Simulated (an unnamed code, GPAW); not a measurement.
**Accuracy in the optics of AsN (model structure)**

How far do the settings move the optical read-outs of AsN (model structure)? The structure is a model built here, which may or may not match a known phase. The cell is first relaxed with the unnamed code.

Method: DFT, RPBE, plane-wave PAW (GPAW data sets), scalar-relativistic, RPA, optical limit, in GPAW 26.7.0.

Report form: the programs' logs are mostly left out.

### Step 1. Set-up

The cell holds 2 atoms: 1 As and 1 N. Its edges and angles: a = 3.157 Å, b = 3.157 Å, c = 25.879 Å, α = 90.0°, β = 90.0°, γ = 60.0°. All P replaced by N in a single layer of AsP. Vacuum lies along c. The height across the vacuum is the one that the program set for its solve, not the one typed.

### Step 2. Relaxation

Spectra hang on bond lengths, so the cell is first brought to its minimum.

This step: DFT, RPBE, plane-wave PAW, default files, scalar-relativistic, relaxation (unnamed code).

Contents of input.yaml:

```yaml
crystal:
  lattice:
    - [3.1569344921, -2.9e-09, 0.0]
    - [1.5784672485, 2.7339854668, 0.0]
    - [0.0, 0.0, 17.21363121]
  atoms:
    - { symbol: As, position: [0.6666666667, 0.6666666667, 0.53019821] }
    - { symbol: "N", position: [0.0, 0.0, 0.46980179] }
  periodic: [true, true, false]
kpoints:
  mp_grid: { grid: [8, 8, 1] }
scf:
  occupations: { method: fermi_dirac, width: 0.05 }
hamiltonian:
  xc: rpbe
output:
  forces: true
  stress: true
  write_density: true
  write_potential: true
  elf: true
  volumetric_format: npy
relax:
  f_tol: 0.02
  max_steps: 50
  cell: {}
```

Command:

```
$ dft run input.yaml --threads 1 --pin off --max-ram 4096MiB --backend cpu --events-out ev --progress --plain --runs-dir out
```

It took 27 s on 1 thread of Arm Neoverse V1, shared host; peak memory 0.39 GiB.

With the open boundary the program solves in a cell lengthened to 25.9 Å along the normal; volumes below are of that cell.

Step by step:

| step | energy less that of the first step (eV) | largest force component (eV/Å) | volume (Å³) |
| --- | --- | --- | --- |
| 1 | 0.0000 | 1.5592 | 223.36 |
| 2 | -0.1979 | 0.5666 | 212.67 |
| 3 | -0.2499 | 0.1532 | 194.86 |
| 4 | -0.2607 | 0.0104 | 201.32 |
| 5 | -0.2612 | 0.0007 | 200.51 |
| 6* | -0.2582 | 0.0004 | 200.51 |
| 7 | -0.2583 | 0.0014 | 200.21 |
| 8* | -0.2583 | 0.0014 | 200.21 |

Relaxation steps marked * repeat the geometry before them on a plane-wave basis chosen anew for their cell, so energy and pressure can jump there.

Forces are held to the 6 operations that the run works with; a distortion that breaks them can't arise in this run.

```csv
cell as run,before,after,change
a (Å),3.157,2.989,-5.3 %
b (Å),3.157,2.989,-5.3 %
```

The atoms that moved most (Å, along periodic axes as changes of fractional coordinates times the final cell, across vacuum about the mean position):

```csv
atom,dx,dy,dz,length
As1,0.000,0.000,-0.042,0.042
N2,0.000,0.000,0.042,0.042
```

Final coordinates:

```xyz
2
Lattice="2.9888 0.0000 0.0000 1.4944 2.5884 0.0000 0.0000 0.0000 25.8793" Properties=species:S:1:pos:R:3
As    2.9888    1.7256    9.0850
N     0.0000    0.0000    8.1286
```

The relaxation ends with a largest force component of 0.0014 eV/Å.

### Step 3. Ground state

First the ground state: is it a metal or has it a gap?

This step: DFT, RPBE, plane-wave PAW (GPAW data sets), scalar-relativistic, ground state (GPAW 26.7.0).

The cell differs from the one that the last finished run ended in (c 25.879 → 17.214 Å).

Contents of gs.py:

```python
from ase import Atoms
from ase.dft.bandgap import bandgap
from gpaw import GPAW, PW, FermiDirac

atoms = Atoms(['As', 'N'],
              cell=[[2.988809006909, -0.000000002707, 0.000000000000],
                    [1.494404505798, 2.588384525689, 0.000000000000],
                    [0.000000000000, 0.000000000000, 17.213631210000]],
              scaled_positions=[[0.666666666667, 0.666666666667, 0.527780197000],
                                [0.000000000000, 0.000000000000, 0.472219803000]],
              pbc=[True, True, False])
atoms.calc = GPAW(mode=PW(500), xc='RPBE', kpts={'size': (9, 9, 1), 'gamma': True},
                  occupations=FermiDirac(0.05), maxiter=150, txt='gs.txt')
print('energy (eV)', atoms.get_potential_energy())
print('Fermi level (eV)', atoms.calc.get_fermi_level())
print('valence electrons', atoms.calc.get_number_of_electrons())
print('gap (eV)', bandgap(atoms.calc, output=None)[0])
print('direct gap (eV)', bandgap(atoms.calc, direct=True, output=None)[0])
atoms.calc.write('gs.gpw')
```

Command:

```
$ OMP_NUM_THREADS=1 python gs.py
```

Read-outs, printed or worked out from the files:

| Property | Result |
| --- | --- |
| energy | -10.58 eV |
| Fermi energy | -2.767 eV |
| gap on the k-mesh | 2.016 eV |
| direct gap on the mesh | 2.576 eV |
| electrons | 10 |

There is a gap, 2.02 eV on this mesh (points off the mesh can give less), so no carriers' term is needed.

### Step 4. Bands for the response

At the fixed density, many empty bands are solved on the mesh of the response, since the spectrum sums over them.

This step: DFT, RPBE, plane-wave PAW (GPAW data sets), scalar-relativistic, bands at fixed density (GPAW 26.7.0).

Contents of nscf.py:

```python
from ase.dft.bandgap import bandgap
from gpaw import GPAW, FermiDirac

calc = GPAW('gs.gpw').fixed_density(kpts={'size': (24, 24, 1), 'gamma': True}, nbands=36, convergence={'bands': 30},
                                    occupations=FermiDirac(0.001), txt='nscf.txt')
print('gap (eV)', bandgap(calc, output=None)[0])
print('direct gap (eV)', bandgap(calc, direct=True, output=None)[0])
print('top band over the Fermi level (eV)', min(calc.get_eigenvalues(kpt=k)[29] for k in range(len(calc.get_ibz_k_points()))) - calc.get_fermi_level())
calc.write('full.gpw', mode='all')
```

Command:

```
$ OMP_NUM_THREADS=1 python nscf.py
```

Read-outs, printed or worked out from the files:

* gap on the k-mesh: 1.968 eV

### Step 5. Dielectric function, RPA

Local fields let the induced charge screen the field inside the cell, which as a rule lowers ε, most along directions where the density is uneven.

This step: DFT, RPBE, plane-wave PAW (GPAW data sets), scalar-relativistic, RPA, optical limit (GPAW 26.7.0).

Contents of df.py:

```python
from gpaw.response.df import DielectricFunction

df = DielectricFunction('full.gpw', frequencies={'type': 'nonlinear', 'domega0': 0.03, 'omega2': 8},
                        ecut=30,
                        eta=0.1,
                        nbands=30,
                        truncation='2D',
                        txt='df.txt')
for direction in ['x', 'z']:
    df.get_polarizability(xc='RPA', direction=direction, filename=f'df_{direction}.csv')
```

Command:

```
$ OMP_NUM_THREADS=1 python df.py
```

This step gave:

```
static polarisability along x : 2.479 Å
strongest absorbance peak     : 5.699 eV
peak absorbance               : 19.61 %
```

Values under the direct gap are tails of Lorentzian lines. Absorbance of the free sheet, E ∥ x against photon energy; read off at these points:

photon energy (eV), absorbance of the free sheet, E ∥ x (%) and a bar:
```
     0.00        0.0 
     0.50        0.0 
     1.00        0.0 
     1.50        0.0 
     2.00        0.1 
     2.50        1.0 ##
     3.00        3.7 ######
     3.50        4.3 #######
     4.00        8.5 #############
     4.07        8.8 ##############
     4.50        3.8 ######
     5.00        5.7 #########
     5.50       17.5 ###########################
     5.71       19.5 ##############################
     6.00       15.9 ########################
     6.50       12.8 ####################
     7.00       11.2 #################
     7.50        8.8 ##############
     8.00        8.3 #############
     8.50        6.4 ##########
     9.00        8.9 ##############
     9.50        5.4 ########
    10.00        5.5 ########
    10.50        4.4 #######
    11.00        4.3 #######
    11.50        4.2 ######
    12.00        3.0 #####
    12.50        3.7 ######
    13.00        3.1 #####
    13.50        2.4 ####
    14.00        3.3 #####
    14.50        3.3 #####
    15.00        3.2 #####
    15.50        3.6 ######
    16.00        3.3 #####
    16.50        2.4 ####
    17.00        2.9 ####
    17.50        2.8 ####
```

### Step 6. Broadening, 0.3 eV

Only the lines' width or shape changes, not the transitions.

Edit df.py of step 5 so:

```diff
@@ -4,3 +4,3 @@
                         ecut=30,
-                        eta=0.1,
+                        eta=0.3,
                         nbands=30,
@@ -8,3 +8,3 @@
                         txt='df.txt')
-for direction in ['x', 'z']:
+for direction in ['x']:
     df.get_polarizability(xc='RPA', direction=direction, filename=f'df_{direction}.csv')
```

Command:

```
$ OMP_NUM_THREADS=1 python df.py
```

This step gave:

* static polarisability along x: 2.470 Å
* strongest absorbance peak: 5.732 eV
* peak absorbance: 15.43 %

The runs together. Absorbance of the free sheet against photon energy; read off at these points:

| photon energy (eV) | base run (%) | broadening, 0.3 eV (%) |
| --- | --- | --- |
| 0.00 | 0 | 0 |
| 0.50 | 0.00373 | 0.0110 |
| 1.00 | 0.0168 | 0.0496 |
| 1.50 | 0.0479 | 0.140 |
| 2.00 | 0.137 | 0.379 |
| 2.50 | 0.985 | 1.37 |
| 3.00 | 3.73 | 3.10 |
| 3.50 | 4.33 | 4.56 |
| 4.00 | 8.52 | 6.45 |
| 4.07 | 8.83 | 6.41 |
| 4.50 | 3.80 | 5.10 |
| 5.00 | 5.69 | 7.57 |
| 5.50 | 17.5 | 14.5 |
| 5.71 | 19.5 | 15.4 |
| 6.00 | 15.9 | 14.6 |
| 6.50 | 12.8 | 12.6 |
| 7.00 | 11.2 | 10.9 |
| 7.50 | 8.79 | 9.41 |
| 8.00 | 8.31 | 8.27 |
| 8.50 | 6.43 | 7.25 |
| 9.00 | 8.93 | 7.38 |
| 9.50 | 5.39 | 5.92 |
| 10.00 | 5.48 | 5.45 |
| 10.50 | 4.38 | 4.94 |
| 11.00 | 4.34 | 4.58 |
| 11.50 | 4.18 | 4.21 |
| 12.00 | 3.03 | 3.67 |
| 12.50 | 3.68 | 3.60 |
| 13.00 | 3.12 | 3.21 |
| 13.50 | 2.37 | 2.89 |
| 14.00 | 3.25 | 3.28 |
| 14.50 | 3.25 | 3.35 |
| 15.00 | 3.17 | 3.25 |
| 15.50 | 3.59 | 3.41 |
| 16.00 | 3.29 | 3.21 |
| 16.50 | 2.36 | 2.68 |
| 17.00 | 2.87 | 2.78 |
| 17.50 | 2.82 | 2.73 |

The static polarisability goes from 2.48 to 2.47 Å and the strongest peak goes from 5.70 to 5.73 eV.

### Step 7. Local-field cutoff, 100 eV

Local fields come from the short-wavelength part of the response; the cutoff sets how many plane waves describe it.

Contents of df.py:

```python
from gpaw.response.df import DielectricFunction

df = DielectricFunction('full.gpw', frequencies={'type': 'nonlinear', 'domega0': 0.03, 'omega2': 8},
                        ecut=100,
                        eta=0.1,
                        nbands=30,
                        truncation='2D',
                        txt='df.txt')
for direction in ['z']:
    df.get_polarizability(xc='RPA', direction=direction, filename=f'df_{direction}.csv')
```

Command:

```
$ OMP_NUM_THREADS=1 python df.py
```

The Im polarisability per area has structure finer than the step of the table below, so its rows give means over 0.5 eV, whole bins alone (the curve runs from 0 to 17.9 eV). Peaks (eV: height): base run 3.81: 0.0389, 7.04: 0.103, 8.58: 0.0930, 10.81: 0.0837, 13.43: 0.200, 14.77: 0.215, 16.75: 0.203; local-field cutoff, 100 eV 3.85: 0.0395, 7.04: 0.103, 8.58: 0.0943, 10.81: 0.0812, 13.51: 0.206, 14.77: 0.219, 16.75: 0.203.

The runs together. The Im polarisability per area by photon energy; means over each step:

```
photon energy (eV)  base run (Å)  local-field cutoff, 100 eV (Å)
               0.5        1.6e-4                          1.6e-4
               1.0        3.4e-4                          3.4e-4
               1.5        5.8e-4                          5.7e-4
               2.0       0.00101                          9.5e-4
               2.5       0.00323                         0.00276
               3.0        0.0123                          0.0104
               3.5        0.0234                          0.0207
               4.0        0.0252                          0.0282
               4.5       0.00589                         0.00623
               5.0        0.0189                          0.0181
               5.5        0.0327                          0.0346
               6.0        0.0566                          0.0583
               6.5        0.0760                          0.0774
               7.0        0.0917                          0.0927
               7.5        0.0955                          0.0965
               8.0        0.0720                          0.0733
               8.5        0.0793                          0.0807
               9.0        0.0860                          0.0881
               9.5        0.0722                          0.0757
              10.0        0.0622                          0.0659
              10.5        0.0568                          0.0575
              11.0        0.0686                          0.0680
              11.5        0.0568                          0.0554
              12.0        0.0656                          0.0646
              12.5        0.0830                          0.0809
              13.0         0.118                           0.113
              13.5         0.174                           0.183
              14.0         0.132                           0.141
              14.5         0.172                           0.175
              15.0         0.192                           0.197
              15.5         0.152                           0.159
              16.0         0.168                           0.163
              16.5         0.174                           0.179
              17.0         0.180                           0.183
              17.5         0.195                           0.197
```

### Step 8. Scissors of 1.5 eV

The gap is opened by hand; the transitions move up and the static response falls.

Contents of df.py:

```python
from gpaw.response.df import DielectricFunction

df = DielectricFunction('full.gpw', frequencies={'type': 'nonlinear', 'domega0': 0.03, 'omega2': 8},
                        ecut=30,
                        eta=0.1,
                        nbands=30,
                        truncation='2D',
                        eshift=1.5,
                        txt='df.txt')
for direction in ['x']:
    df.get_polarizability(xc='RPA', direction=direction, filename=f'df_{direction}.csv')
```

Command:

```
$ OMP_NUM_THREADS=1 python df.py
```

Numbers from this step:

| Property | Result |
| --- | --- |
| static polarisability along x | 1.938 Å |
| strongest absorbance peak | 7.197 eV |
| peak absorbance | 23.42 % |

The absorbance of the free sheet has structure finer than the step of the table below, so its rows give means over 0.5 eV, whole bins alone (the curve runs from 0 to 17.9 eV). Peaks (eV: height): base run 4.07: 8.86, 5.71: 19.5, 9.02: 8.96; scissors of 1.5 eV 5.56: 11.8, 7.21: 23.4, 10.52: 10.3.

The runs together. Table of absorbance of the free sheet by photon energy; means over each step:

```
photon energy (eV)  base run (%)  scissors of 1.5 eV (%)
               0.5       0.00410                 0.00157
               1.0        0.0175                 0.00623
               1.5        0.0499                  0.0151
               2.0         0.150                  0.0305
               2.5          1.32                  0.0580
               3.0          3.30                   0.114
               3.5          4.84                   0.275
               4.0          7.52                    2.08
               4.5          3.94                    4.91
               5.0          6.52                    6.80
               5.5          17.3                    10.1
               6.0          16.0                    5.23
               6.5          13.1                    8.27
               7.0          11.0                    20.9
               7.5          9.49                    19.3
               8.0          8.17                    15.7
               8.5          6.84                    13.1
               9.0          7.70                    11.3
               9.5          5.50                    9.67
              10.0          5.32                    8.00
              10.5          4.71                    8.90
              11.0          4.46                    6.36
              11.5          4.13                    6.12
              12.0          3.36                    5.41
              12.5          3.55                    5.08
              13.0          3.00                    4.69
              13.5          2.54                    3.81
              14.0          3.28                    3.99
              14.5          3.34                    3.38
              15.0          3.16                    2.85
              15.5          3.51                    3.65
              16.0          3.26                    3.71
              16.5          2.44                    3.50
              17.0          2.77                    3.87
              17.5          2.78                    3.60
```

The static polarisability goes from 2.48 to 1.94 Å and the strongest peak goes from 5.70 to 7.20 eV.

### Step 9. Fewer bands

Transitions reach only as high as the empty bands summed, and the bands left out also lower the static response.

Edit df.py of step 8 so:

```diff
@@ -5,5 +5,4 @@
                         eta=0.1,
-                        nbands=30,
+                        nbands=13,
                         truncation='2D',
-                        eshift=1.5,
                         txt='df.txt')
```

Command:

```
$ OMP_NUM_THREADS=1 python df.py
```

Numbers from this step:

| Item | Value |
| --- | --- |
| static polarisability along x | 2.438 Å |
| strongest absorbance peak | 5.700 eV |
| peak absorbance | 19.62 % |

The runs together. Absorbance of the free sheet against photon energy; read off at these points:

| photon energy (eV) | base run (%) | fewer bands (%) |
| --- | --- | --- |
| 0.0 | 0 | 0 |
| 1.0 | 0.0168 | 0.0168 |
| 2.0 | 0.137 | 0.137 |
| 3.0 | 3.73 | 3.72 |
| 4.0 | 8.52 | 8.54 |
| 5.0 | 5.69 | 5.69 |
| 5.7 | 19.5 | 19.5 |
| 6.0 | 15.9 | 15.9 |
| 7.0 | 11.2 | - |
| 8.0 | 8.31 | - |
| 9.0 | 8.93 | - |
| 10.0 | 5.48 | - |
| 11.0 | 4.34 | - |
| 12.0 | 3.03 | - |
| 13.0 | 3.12 | - |
| 14.0 | 3.25 | - |
| 15.0 | 3.17 | - |
| 16.0 | 3.29 | - |
| 17.0 | 2.87 | - |

The static polarisability goes from 2.48 to 2.44 Å.

### Step 10. Coarser mesh, 16×16×1

A change of the response mesh tests the sum over the zone.

This step: DFT, RPBE, plane-wave PAW (GPAW data sets), scalar-relativistic, bands at fixed density (GPAW 26.7.0).

Edit nscf.py of step 4 so:

```diff
@@ -3,3 +3,3 @@
 
-calc = GPAW('gs.gpw').fixed_density(kpts={'size': (24, 24, 1), 'gamma': True}, nbands=36, convergence={'bands': 30},
+calc = GPAW('gs.gpw').fixed_density(kpts={'size': (16, 16, 1), 'gamma': True}, nbands=36, convergence={'bands': 30},
                                     occupations=FermiDirac(0.001), txt='nscf.txt')
```

Command:

```
$ OMP_NUM_THREADS=1 python nscf.py
```

This step gave:

- gap on the k-mesh: 1.977 eV
- direct gap on the mesh: 2.611 eV

Against step 4 (now k-mesh 16×16×1), the direct gap on the mesh goes from 2.58 eV to 2.61 eV.

(Part 1 of 2 ends here.)

[Machine, clock and banner lines and Python warnings are left out of the logs.]

[Logs are printed without paths, hosts, clocks, repeated set-up lines and the standing remarks that a program may print on its own settings, such as how far it seeks lower states.]

[Hosts, paths, dates, database ids (printed as entryN), source tags and the programs' standing remarks are cut or masked in the printed files.]
